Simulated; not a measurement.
**Mg_i (6-fold void) in MgSc2S4 (Fd-3m), charge −1**

One charge state (−1) of a self-interstitial in MgSc2S4 (Fd-3m), run in a cell of 56 host atoms with 1 Mg put in.

Program: an electronic-structure code. Level of theory: plane-wave PAW DFT, PBEsol; relaxation and single points of a defect supercell at fixed charge in a uniform background. Results are calculated unless marked as measured.

## Step 1: The structure

The cell holds 57 atoms: 9 Mg, 16 Sc and 32 S. Its edges and angles: a = 10.581 Å, b = 10.581 Å, c = 10.581 Å, α = 90.0°, β = 90.0°, γ = 90.0°. It derives from MgSc2S4 (space group Fd-3m). Nearest the centre at fractional (0.250, 0.250, 0.008): Mg57 at 0.00 Å, S49 at 2.30 Å, S29 at 2.30 Å, S25 at 2.30 Å, S53 at 2.30 Å, Sc21 at 2.34 Å, Sc17 at 2.34 Å, Mg5 at 2.56 Å. The cell carries charge −1.

Known beforehand: the electronic dielectric constant, 6.61, and the static one, 15.67, from a response run on this crystal (DFPT, PBEsol) at that run's own cell.

The cell's shortest repeat is 10.6 Å.

The run is spin-polarised, with the moment locked to 1 μB.

## Step 2: Relaxing the atoms, PBEsol

Random displacements of about 0.05 Å break the site symmetry at the start, so that the relaxation can reach a distorted minimum if there is one. Forces are taken at one point at (¼, ¼, ¼). The cell holds 1 electron more than the neutral one, with a uniform background that keeps it neutral on the whole. The electron count is odd, so at least one spin is unpaired; this run locks the moment at 1 μB.

The input, qm1_M1.relax/input.yaml:

```yaml
crystal:
  lattice:
    - [10.58071308, 0.0, 0.0]
    - [0.0, 10.58071308, 0.0]
    - [0.0, 0.0, 10.58071308]
  atoms:
    - { symbol: Mg, position: [0.0, 0.0, 0.0] }
    - { symbol: Mg, position: [0.0, 0.5, 0.5] }
    - { symbol: Mg, position: [0.5, 0.0, 0.5] }
    - { symbol: Mg, position: [0.5, 0.5, 0.0] }
    - { symbol: Mg, position: [0.25, 0.25, 0.25] }
    - { symbol: Mg, position: [0.25, 0.75, 0.75] }
    - { symbol: Mg, position: [0.75, 0.25, 0.75] }
    - { symbol: Mg, position: [0.75, 0.75, 0.25] }
    - { symbol: Sc, position: [0.125, 0.125, 0.625] }
    - { symbol: Sc, position: [0.125, 0.625, 0.125] }
    - { symbol: Sc, position: [0.625, 0.125, 0.125] }
    - { symbol: Sc, position: [0.625, 0.625, 0.625] }
    - { symbol: Sc, position: [0.375, 0.375, 0.625] }
    - { symbol: Sc, position: [0.375, 0.875, 0.125] }
    - { symbol: Sc, position: [0.875, 0.375, 0.125] }
    - { symbol: Sc, position: [0.875, 0.875, 0.625] }
    - { symbol: Sc, position: [0.375, 0.125, 0.875] }
    - { symbol: Sc, position: [0.375, 0.625, 0.375] }
    - { symbol: Sc, position: [0.875, 0.125, 0.375] }
    - { symbol: Sc, position: [0.875, 0.625, 0.875] }
    - { symbol: Sc, position: [0.125, 0.375, 0.875] }
    - { symbol: Sc, position: [0.125, 0.875, 0.375] }
    - { symbol: Sc, position: [0.625, 0.375, 0.375] }
    - { symbol: Sc, position: [0.625, 0.875, 0.875] }
    - { symbol: S, position: [0.38308278, 0.11691722, 0.11691722] }
    - { symbol: S, position: [0.38308278, 0.61691722, 0.61691722] }
    - { symbol: S, position: [0.88308278, 0.11691722, 0.61691722] }
    - { symbol: S, position: [0.88308278, 0.61691722, 0.11691722] }
    - { symbol: S, position: [0.36691722, 0.36691722, 0.86691722] }
    - { symbol: S, position: [0.36691722, 0.86691722, 0.36691722] }
    - { symbol: S, position: [0.86691722, 0.36691722, 0.36691722] }
    - { symbol: S, position: [0.86691722, 0.86691722, 0.86691722] }
    - { symbol: S, position: [0.36691722, 0.13308278, 0.63308278] }
    - { symbol: S, position: [0.36691722, 0.63308278, 0.13308278] }
    - { symbol: S, position: [0.86691722, 0.13308278, 0.13308278] }
    - { symbol: S, position: [0.86691722, 0.63308278, 0.63308278] }
    - { symbol: S, position: [0.11691722, 0.11691722, 0.38308278] }
    - { symbol: S, position: [0.11691722, 0.61691722, 0.88308278] }
    - { symbol: S, position: [0.61691722, 0.11691722, 0.88308278] }
    - { symbol: S, position: [0.61691722, 0.61691722, 0.38308278] }
    - { symbol: S, position: [0.38308278, 0.38308278, 0.38308278] }
    - { symbol: S, position: [0.38308278, 0.88308278, 0.88308278] }
    - { symbol: S, position: [0.88308278, 0.38308278, 0.88308278] }
    - { symbol: S, position: [0.88308278, 0.88308278, 0.38308278] }
    - { symbol: S, position: [0.13308278, 0.36691722, 0.63308278] }
    - { symbol: S, position: [0.13308278, 0.86691722, 0.13308278] }
    - { symbol: S, position: [0.63308278, 0.36691722, 0.13308278] }
    - { symbol: S, position: [0.63308278, 0.86691722, 0.63308278] }
    - { symbol: S, position: [0.13308278, 0.13308278, 0.86691722] }
    - { symbol: S, position: [0.13308278, 0.63308278, 0.36691722] }
    - { symbol: S, position: [0.63308278, 0.13308278, 0.36691722] }
    - { symbol: S, position: [0.63308278, 0.63308278, 0.86691722] }
    - { symbol: S, position: [0.11691722, 0.38308278, 0.11691722] }
    - { symbol: S, position: [0.11691722, 0.88308278, 0.61691722] }
    - { symbol: S, position: [0.61691722, 0.38308278, 0.61691722] }
    - { symbol: S, position: [0.61691722, 0.88308278, 0.11691722] }
  supercell: [1, 1, 1]
  defects: [{ interstitial: { symbol: Mg, position: [0.25, 0.25, 0.007651] } }]
total_charge: -1
basis:
  ecutwfc: 420
  xc_grid: 2
hamiltonian:
  xc: pbesol
kpoints:
  mp_grid: { grid: [1, 1, 1], shift: [0.25, 0.25, 0.25] }
magnetization:
  spin_polarized: true
  initial_magnetization: 1
  spin_locking: { lock_magnetization: hard }
scf:
  occupations: { method: fixed }
  max_iter: 60
output:
  forces: true
  charged_corrections: { epsilon: 6.61, static_epsilon: 15.67 }
relax:
  f_tol: 0.02
  max_steps: 80
  random_displacement: { amplitude: 0.05, seed: 7839 }
checkpoint:
  write: "../qm1_M1.relax.run"
  compress: false
  write_wavefunctions: true
  write_every: 100000
```

Launch:

```console
> dft run input.yaml --threads 4 --pin off --max-ram 14131MiB --backend cpu --events-out ev --progress --plain --runs-dir out
```

Numbers of over 12 decimals in the logs are rounded to 6 here.

The log of the run:

```text
[... repeated set-up lines and file paths are left out, and long positions are rounded to six places ...]
Engine: dft, aarch64-unknown-linux-gnu
Pseudopotentials: kind: paw
Pseudopotential: Mg, paw, valence charge 10, recommended cutoff 420 eV (normal), Mg.paw
Pseudopotential: Sc, paw, valence charge 11, recommended cutoff 420 eV (normal), Sc.paw
Pseudopotential: S, paw, valence charge 6, recommended cutoff 420 eV (normal), S.paw
Functional definition: PBEsol
  exchange = pbesol_x
  correlation = pbesol_c
Crystal: 57 atoms, lattice volume = 1184.527 Å³
Basis set: ecut = 420 eV, 23031 PW (Γ), exchange–correlation on 144×144×144 points (8 copies of the dense FFT grid, shifted against one another)
Bands: 287, of which v1, the nominal top of the filled ones, is band 230 counted from 1 (229 counted from 0)
Symmetry: 1 space group operations
k-points: 1
Non-local potential: Mg, projectors of the file, l = 0: 3, l = 1: 2, l = 2: 1
Non-local potential: Sc, projectors of the file, l = 0: 3, l = 1: 2, l = 2: 3, l = 3: 1
Non-local potential: S, projectors of the file, l = 0: 2, l = 1: 2, l = 2: 2
PAW form: soft (Blöchl's): semilocal exchange-correlation on the pseudo side does not see the compensation charge
PAW frozen core: Mg, regenerated for the run's functional, and the local potential with it (the file was generated under x = pbe(κ = 0.804, μ = 0.219515), c = pbe(β = 0.066725))
PAW frozen core: Sc, regenerated for the run's functional, and the local potential with it (the file was generated under x = pbe(κ = 0.804, μ = 0.219515), c = pbe(β = 0.066725))
PAW frozen core: S, regenerated for the run's functional, and the local potential with it (the file was generated under x = pbe(κ = 0.804, μ = 0.219515), c = pbe(β = 0.066725))
PAW one-centre angular grid: Mg, 110 points (default); XC on 64 Gauss nodes
PAW one-centre angular grid: Sc, 590 points (default); XC on 64 Gauss nodes
PAW one-centre angular grid: S, 110 points (default); XC on 64 Gauss nodes
Initial density: superposition of atomic densities (chi_scale 0.1, normalization cell, long waves kept (reshape's long-wave potential 0.16 eV rms))
Starting moments: Σ|m| = 1 μB on 57 of 57 sites
Initial wavefunctions: pseudopotential atomic-orbital guess
Functional: x = pbesol(κ = 0.804, μ = 0.123457), c = pbesol(β = 0.046)
SCF iter   1: F=—  HF=-79406.885178 eV  |F-HF|=—  |Δ(HF+E_count)|=         —  Δρ=2.35e-2 (↑2.35e-2 ↓2.12e-2)  dr2=6.31e1  dr2_m=1.90e-1  M=1.000 μB ∫|m|=1.016 μB  β_m=0.30  ethr=3.10e-3  ⟨swp⟩=5.0  Hψ=1590  notcnv=0  defer=108
preconditioner: auto → Resta (q_TF=auto, 2.330 Å⁻¹)  ε∞=6.8  [insulator: Δε(μ)=0.112 eV  Ē_g=7.237 eV  n_scr=250 (ndim 8)  ℏωp=17.4 eV  f_vac=0.000  ε∞_Penn≈6.8]
spin=Collinear: Resta preconditioning applied to the charge; magnetization (m = ρ↑ − ρ↓) channel mixes plain (no charge-response kernel on spin).
SCF iter   2: F=—  HF=-79400.438643 eV  |F-HF|=—  |Δ(HF+E_count)|=    6.45e0  Δρ=1.29e-2 (↑1.28e-2 ↓1.29e-2)  dr2=1.67e1  dr2_m=1.40e-2  M=1.000 μB ∫|m|=1.050 μB  β_m=0.36  ethr=3.10e-3  ⟨swp⟩=3.0  Hψ=1042  notcnv=0  defer=106
SCF iter   3: F=—  HF=-79398.188234 eV  |F-HF|=—  |Δ(HF+E_count)|=    2.25e0  Δρ=8.16e-3 (↑7.99e-3 ↓8.16e-3)  dr2=6.39e0  dr2_m=9.76e-3  M=1.000 μB ∫|m|=1.075 μB  β_m=0.52  ethr=3.10e-3  ⟨swp⟩=2.0  Hψ=626  notcnv=0  defer=106
SCF iter   4: F=—  HF=-79397.222289 eV  |F-HF|=—  |Δ(HF+E_count)|=   9.66e-1  Δρ=4.60e-3 (↑4.60e-3 ↓3.55e-3)  dr2=1.86e0  dr2_m=8.12e-3  M=1.000 μB ∫|m|=1.116 μB  β_m=0.51  ethr=1.39e-3  ⟨swp⟩=3.0  Hψ=677  notcnv=0  defer=110
SCF iter   5: F=—  HF=-79397.183402 eV  |F-HF|=—  |Δ(HF+E_count)|=   3.89e-2  Δρ=3.45e-3 (↑3.45e-3 ↓2.31e-3)  dr2=9.73e-1  dr2_m=6.61e-3  M=1.000 μB ∫|m|=1.104 μB  β_m=0.48  ethr=4.04e-4  ⟨swp⟩=4.0  Hψ=901  notcnv=0  defer=110
SCF iter   6: F=—  HF=-79397.133109 eV  |F-HF|=—  |Δ(HF+E_count)|=   5.03e-2  Δρ=1.31e-3 (↑1.31e-3 ↓1.08e-3)  dr2=1.33e-1  dr2_m=1.26e-3  M=1.000 μB ∫|m|=1.110 μB  β_m=0.62  ethr=2.12e-4  ⟨swp⟩=2.0  Hψ=618  notcnv=0  defer=111
SCF iter   7: F=—  HF=-79397.149474 eV  |F-HF|=—  |Δ(HF+E_count)|=   1.64e-2  Δρ=5.60e-4 (↑5.60e-4 ↓5.37e-4)  dr2=2.72e-2  dr2_m=2.43e-4  M=1.000 μB ∫|m|=1.116 μB  β_m=0.61  ethr=2.90e-5  ⟨swp⟩=3.5  Hψ=674  notcnv=0  defer=111
SCF iter   8: F=—  HF=-79397.155836 eV  |F-HF|=—  |Δ(HF+E_count)|=   6.36e-3  Δρ=2.73e-4 (↑2.52e-4 ↓2.73e-4)  dr2=5.83e-3  dr2_m=8.70e-5  M=1.000 μB ∫|m|=1.117 μB  β_m=0.74  ethr=5.94e-6  ⟨swp⟩=3.0  Hψ=673  notcnv=0  defer=111
SCF iter   9: F=—  HF=-79397.159558 eV  |F-HF|=—  |Δ(HF+E_count)|=   3.72e-3  Δρ=1.74e-4 (↑1.74e-4 ↓1.18e-4)  dr2=1.48e-3  dr2_m=8.39e-5  M=1.000 μB ∫|m|=1.116 μB  β_m=0.75  ethr=1.27e-6  ⟨swp⟩=2.0  Hψ=853  notcnv=0  defer=111
SCF iter  10: F=—  HF=-79397.160153 eV  |F-HF|=—  |Δ(HF+E_count)|=   5.95e-4  Δρ=1.35e-4 (↑1.35e-4 ↓8.13e-5)  dr2=8.78e-4  dr2_m=5.65e-5  M=1.000 μB ∫|m|=1.117 μB  β_m=0.69  ethr=3.22e-7  ⟨swp⟩=3.0  Hψ=903  notcnv=0  defer=111
SCF iter  11: F=—  HF=-79397.160298 eV  |F-HF|=—  |Δ(HF+E_count)|=   1.45e-4  Δρ=9.24e-5 (↑9.24e-5 ↓3.53e-5)  dr2=1.48e-4  dr2_m=3.79e-5  M=1.000 μB ∫|m|=1.118 μB  β_m=0.85  ethr=1.91e-7  ⟨swp⟩=3.0  Hψ=705  notcnv=0  defer=111
SCF iter  12: F=—  HF=-79397.160404 eV  |F-HF|=—  |Δ(HF+E_count)|=   1.06e-4  Δρ=4.28e-5 (↑4.28e-5 ↓3.61e-5)  dr2=3.67e-5  dr2_m=1.27e-5  M=1.000 μB ∫|m|=1.122 μB  β_m=0.92  ethr=3.23e-8  ⟨swp⟩=3.5  Hψ=885  notcnv=0  defer=111
SCF iter  13: F=—  HF=-79397.160441 eV  |F-HF|=—  |Δ(HF+E_count)|=   3.70e-5  Δρ=5.08e-5 (↑5.08e-5 ↓1.97e-5)  dr2=6.84e-5  dr2_m=9.52e-6  M=1.000 μB ∫|m|=1.125 μB  β_m=0.96  ethr=2.18e-9  ⟨swp⟩=5.0  Hψ=1843  notcnv=0
SCF iter  14: F=—  HF=-79397.160473 eV  |F-HF|=—  |Δ(HF+E_count)|=   3.22e-5  Δρ=1.43e-5 (↑1.43e-5 ↓9.54e-6)  dr2=9.06e-6  dr2_m=7.62e-7  M=1.000 μB ∫|m|=1.132 μB  β_m=0.98  ethr=2.18e-9  ⟨swp⟩=3.0  Hψ=1963  notcnv=0
SCF iter  15: F=—  HF=-79397.160478 eV  |F-HF|=—  |Δ(HF+E_count)|=   4.54e-6  Δρ=9.69e-6 (↑9.69e-6 ↓8.13e-6)  dr2=1.03e-5  dr2_m=7.87e-8  M=1.000 μB ∫|m|=1.134 μB  β_m=0.84  ethr=1.97e-9  ⟨swp⟩=4.5  Hψ=1739  notcnv=0
SCF iter  16: F=-79397.160476 eV  HF=-79397.160477 eV  |F-HF|=9.62e-7  |Δ(HF+E_count)|=   3.63e-7  Δρ=3.74e-6 (↑3.74e-6 ↓3.26e-6)  dr2=1.21e-6  dr2_m=2.12e-8  M=1.000 μB ∫|m|=1.135 μB  ethr=1.97e-9  ⟨swp⟩=2.0  Hψ=1146  notcnv=0
SCF 1 converged in 16 iterations: F = -79397.160476 eV  dr2 = 1.21e-6
  greatest PAW one-centre occupation: 1.000 electrons in one spin orbital (limit 2), on the Mg atom at site 56 (counted from 0), in its partial waves of l = 1
relax step   1: F+E_penalty+E_count = -79397.16047643 eV  Δ(F+E_penalty+E_count) = +0.000e0 eV  max|allowed force component| = 3.019e0 eV/Å  Δτ_max = 0.0000 Å  (16 SCF iters, dr2 threshold 1.00e-5 eV, accepted)
[... the SCF cycles and remarks between the steps are left out from here to the last step ...]
relax step   2: F+E_penalty+E_count = -79399.10209643 eV  Δ(F+E_penalty+E_count) = -1.942e0 eV  max|allowed force component| = 1.048e0 eV/Å  Δτ_max = 0.1976 Å  (9 SCF iters, dr2 threshold 1.00e-4 eV, accepted)
relax step   3: F+E_penalty+E_count = -79399.48492732 eV  Δ(F+E_penalty+E_count) = -3.828e-1 eV  max|allowed force component| = 2.599e-1 eV/Å  Δτ_max = 0.1614 Å  (10 SCF iters, dr2 threshold 6.86e-5 eV, accepted)
relax step   4: F+E_penalty+E_count = -79399.53554420 eV  Δ(F+E_penalty+E_count) = -5.062e-2 eV  max|allowed force component| = 8.460e-2 eV/Å  Δτ_max = 0.0968 Å  (10 SCF iters, dr2 threshold 4.22e-6 eV, accepted)
relax step   5: F+E_penalty+E_count = -79399.53667811 eV  Δ(F+E_penalty+E_count) = -1.134e-3 eV  max|allowed force component| = 1.901e-1 eV/Å  Δτ_max = 0.0435 Å  (9 SCF iters, dr2 threshold 4.47e-7 eV, accepted)
relax step   6: F+E_penalty+E_count = -79399.53974771 eV  Δ(F+E_penalty+E_count) = -3.070e-3 eV  max|allowed force component| = 4.088e-2 eV/Å  Δτ_max = 0.0323 Å  (7 SCF iters, dr2 threshold 3.83e-6 eV, accepted)
SCF iter   1: F=—  HF=-79399.541689 eV  |F-HF|=—  |Δ(HF+E_count)|=         —  Δρ=2.19e-4 (↑2.19e-4 ↓2.19e-4)  dr2=2.24e-3  dr2_m=1.42e-5  M=1.000 μB ∫|m|=1.135 μB  β_m=0.30  ethr=4.94e-6  ⟨swp⟩=5.0  Hψ=1059  notcnv=0  defer=111
SCF iter   2: F=—  HF=-79399.541502 eV  |F-HF|=—  |Δ(HF+E_count)|=   1.86e-4  Δρ=1.55e-4 (↑1.47e-4 ↓1.55e-4)  dr2=7.97e-4  dr2_m=3.30e-6  M=1.000 μB ∫|m|=1.135 μB  β_m=0.51  ethr=4.87e-7  ⟨swp⟩=1.0  Hψ=614  notcnv=0  defer=110
SCF iter   3: F=—  HF=-79399.541426 eV  |F-HF|=—  |Δ(HF+E_count)|=   7.67e-5  Δρ=7.12e-5 (↑7.12e-5 ↓5.62e-5)  dr2=3.05e-4  dr2_m=3.62e-6  M=1.000 μB ∫|m|=1.135 μB  β_m=0.49  ethr=1.74e-7  ⟨swp⟩=2.0  Hψ=663  notcnv=0  defer=106
SCF iter   4: F=—  HF=-79399.541418 eV  |F-HF|=—  |Δ(HF+E_count)|=   7.39e-6  Δρ=1.73e-5 (↑1.73e-5 ↓1.69e-5)  dr2=1.66e-5  dr2_m=7.05e-8  M=1.000 μB ∫|m|=1.135 μB  β_m=0.63  ethr=6.64e-8  ⟨swp⟩=2.0  Hψ=585  notcnv=0  defer=106
SCF iter   5: F=—  HF=-79399.542330 eV  |F-HF|=—  |Δ(HF+E_count)|=   9.12e-4  Δρ=1.30e-5 (↑1.30e-5 ↓8.24e-6)  dr2=1.53e-5  dr2_m=1.35e-7  M=1.000 μB ∫|m|=1.135 μB  β_m=0.57  ethr=3.62e-9  ⟨swp⟩=2.5  Hψ=878  notcnv=0  defer=106
SCF iter   6: F=—  HF=-79399.542329 eV  |F-HF|=—  |Δ(HF+E_count)|=   4.53e-7  Δρ=5.37e-6 (↑5.37e-6 ↓3.69e-6)  dr2=2.51e-6  dr2_m=2.43e-8  M=1.000 μB ∫|m|=1.135 μB  β_m=0.56  ethr=3.34e-9  ⟨swp⟩=2.5  Hψ=625  notcnv=0  defer=106
SCF iter   7: F=—  HF=-79399.542329 eV  |F-HF|=—  |Δ(HF+E_count)|=   8.27e-9  Δρ=1.92e-6 (↑1.92e-6 ↓1.89e-6)  dr2=3.05e-7  dr2_m=8.95e-10  M=1.000 μB ∫|m|=1.135 μB  β_m=0.68  ethr=5.47e-10  ⟨swp⟩=2.0  Hψ=624  notcnv=0  defer=106
SCF iter   8: F=-79399.542329 eV  HF=-79399.542329 eV  |F-HF|=5.06e-8  |Δ(HF+E_count)|=   7.51e-8  Δρ=9.75e-7 (↑9.75e-7 ↓8.75e-7)  dr2=9.88e-8  dr2_m=1.79e-10  M=1.000 μB ∫|m|=1.135 μB  ethr=2.18e-11  ⟨swp⟩=4.0  Hψ=1502  notcnv=0
SCF 7 converged in 8 iterations: F = -79399.542329 eV  dr2 = 9.88e-8
relax step   7: F+E_penalty+E_count = -79399.54232924 eV  Δ(F+E_penalty+E_count) = -2.582e-3 eV  max|allowed force component| = 1.076e-2 eV/Å  Δτ_max = 0.0105 Å  (8 SCF iters, accepted)
NSCF: frozen V_eff on 1 k-points
the band table was solved once a step of the walk had ended and its energy, with any forces and stress, was formed, with the checks that follow a solve (2457 applications of the Hamiltonian). They found nothing against the state; [...]
SCF converged after 8 iterations
Stability checked in part: among states of this total moment the steps that led to this state did not find it unstable. No probe was made; neither looks for a lower state of another moment (fixed_total_moment; see scf.lower_state_search)
Magnetization: 1.0000 μB (230.0000 up, 229.0000 down)
Absolute magnetization: 1.1320 μB (∫|ρ↑−ρ↓|, with the PAW one-centre terms)
Spin contamination: 0.0017 ħ² per cell (⟨S²⟩ above its minimum at these occupations)
Per-site moments (μB) at R_I (Å): [(5.71922060964973e-5, 0.992730), (-0.000153071, 0.993282), (-0.000154554, 0.993200), [... 54 left out ...]
Free energy (F): -79399.542329 eV
Harris-Foulkes:  -79399.542329 eV  (|F-HF|=5.06e-8)
Internal energy: -79399.542329 eV  (E = F + TS)
E sigma→0 (E₀):  -79399.542329 eV
Fermi energy:    8.048953 (↑ 8.048953, ↓ 7.991683) eV
--- Per-component energies (eV) ---
  E_band       = -6049.798997
  E_kinetic    = 8349.280622
  E_local      = -34956.548608  (includes V_loc(G=0)·N_el)
  E_nonlocal   = 3084.528101
  E_hartree    = 12482.391216
  E_xc         = -5041.480383
  E_vxc        = -5258.476015  (∫ρ·V_xc dr)
  E_paw        = -36125.746490  (= ΣΔE_a)
  E_vpaw       = -2233.366784  (= ΣTr[D̂ρ^β])
  E_aug_tail   = 0.000182  (compensation charges beyond the density's cutoff)
  E_ewald      = -27196.543508
  E_core_change = 4.576539  (= ΣΔE_core)
  E_smearing   = -0.000000  (= −TS)
  E_closure    = 0.000000  (closes the sum)
  E_deformation_potential = -13.707090  (in the stress; not in F)
  Σ components = -79399.542329   (vs F -79399.542329, Δ=0.00e0)
--- Forces (eV/Å), atoms counted from 1 ---
  atom   1  Mg    -0.00503163    -0.00160717     0.00127922
  atom   2  Mg    -0.00099937     0.00009209     0.00243442
  [... 1 atom left out ...]
  atom   4  Mg     0.00664444     0.00407354     0.00729448
  atom   5  Mg     0.00290235     0.00078121     0.00893036
  [... 11 atoms left out ...]
  atom  17  Sc     0.00222560     0.00565394    -0.00637694
  [... 3 atoms left out ...]
  atom  21  Sc     0.00119465    -0.00003510    -0.00412583
  [... 3 atoms left out ...]
  atom  25  S     -0.00267719     0.00090325     0.00050859
  [... 3 atoms left out ...]
  atom  29  S     -0.00456141    -0.00469212    -0.00872694
  [... 19 atoms left out ...]
  atom  49  S     -0.00085868    -0.00156771    -0.00438939
  [... 3 atoms left out ...]
  atom  53  S      0.00043165    -0.00025549    -0.00295741
  [... 3 atoms left out ...]
  atom  57  Mg    -0.00147983    -0.00096324     0.01075972
  max |Σ_I F_I| component: 6.11e-5 eV/Å
--- Charged-cell corrections in eV (Makov–Payne, q = -1.000 e, ε = 15.670) ---
  F (periodic)     = -79399.542329  (uncorrected; the corrections below are reported, never added to it)
  E_corr1          = +0.123209  (monopole, q²α_M/2εL)
  F Makov-Payne    = -79399.419120  (F + E_corr1; no measured alignment; for a localised charge, not one spread in a band: unchecked)
  no potential alignment in this run, which stands beside a crystal: run the host's input off dft write-host-input, and read the two finished runs by dft place-levels (neither reads a slab, a wire or a sheet, whose cell leaves a vacuum)
--- Band table (eV) ---
  k-point 0 ↑: bands = ["-68.5008", "-68.2600", "-68.2174", "-68.2068", [... 279 left out ...] "10.3618", "10.3837", "10.4087", "10.4334"]
  k-point 0 ↓: bands = ["-68.5008", "-68.2587", "-68.2174", "-68.2068", [... 279 left out ...] "10.3875", "10.4036", "10.4303", "10.4674"]
--- Relaxed structure (7 steps of the walk, 7 accepted, 0 SCFs on fresh bases) ---
  F+E_penalty+E_count = -79399.54232924 eV   max|allowed force component| = 1.076e-2 eV/Å
  atoms:
    - { symbol: Mg, position: [-0.000221, -0.000370, -0.000976] }
    - { symbol: Mg, position: [-0.005468, 0.505575, 0.496193] }
    [... 1 atom left out ...]
    - { symbol: Mg, position: [0.501025, 0.501008, -0.002015] }
    - { symbol: Mg, position: [0.249305, 0.249564, 0.288808] }
    [... 11 atoms left out ...]
    - { symbol: Sc, position: [0.391902, 0.106906, 0.848753] }
    [... 3 atoms left out ...]
    - { symbol: Sc, position: [0.107016, 0.391876, 0.848605] }
    [... 3 atoms left out ...]
    - { symbol: S, position: [0.385010, 0.115179, 0.128703] }
    [... 3 atoms left out ...]
    - { symbol: S, position: [0.364694, 0.364662, 0.865894] }
    [... 19 atoms left out ...]
    - { symbol: S, position: [0.136119, 0.136074, 0.865720] }
    [... 3 atoms left out ...]
    - { symbol: S, position: [0.115201, 0.384964, 0.128765] }
    [... 3 atoms left out ...]
    - { symbol: Mg, position: [0.250587, 0.250574, 0.024549] }
```

The job ended after 4.8 min (4 threads of Arm Neoverse V1, shared host; peak memory 3.5 GiB).

The steps of the relaxation:

```
step  energy less that of the first step (eV)  largest force component (eV/Å)
   1                                   0.0000                          3.0194
   2                                  -1.9416                          1.0476
   3                                  -2.3245                          0.2599
   4                                  -2.3751                          0.0846
   5                                  -2.3762                          0.1901
   6                                  -2.3793                          0.0409
   7                                  -2.3819                          0.0108
```

The atoms that moved most (Å, from the sites as typed, ahead of the random displacement):

```
atom      dx      dy      dz  length
 Mg5  -0.009  -0.005   0.411   0.411
Sc21  -0.192   0.178  -0.279   0.382
Sc17   0.178  -0.192  -0.277   0.381
Mg57   0.005   0.006   0.179   0.179
 S45  -0.007   0.008  -0.154   0.154
 S33   0.009  -0.007  -0.153   0.154
 S53  -0.019   0.019   0.126   0.129
 S25   0.019  -0.019   0.125   0.128
```

The largest force component ends at 0.0108 eV/Å, within the tolerance of 0.02 eV/Å. The energy fell by 2.38 eV, counted from the randomly displaced start.

Neighbours of Mg57 at the end:

```
atom  distance (Å)
 S25         2.300
 S53         2.300
 S29         2.394
 S49         2.400
 Mg5         2.796
Sc17         2.830
Sc21         2.830
 Mg4         3.758
 Mg1         3.764
```

(Part 1 of 2 ends here.)

[Logs are printed without paths, hosts, clocks, repeated set-up lines and the standing remarks that a program may print on its own settings, such as how far it seeks lower states.]

[Hosts, paths, dates, database ids (printed as entryN), source tags and the programs' standing remarks are cut or masked in the printed files.]

[A defect's name tells the site on which it was built; relaxed atoms can leave that site.]

[For some hosts the program warned that the k-mesh of the response run may be too coarse for force constants and the static dielectric constant; such warnings are not shown here.]
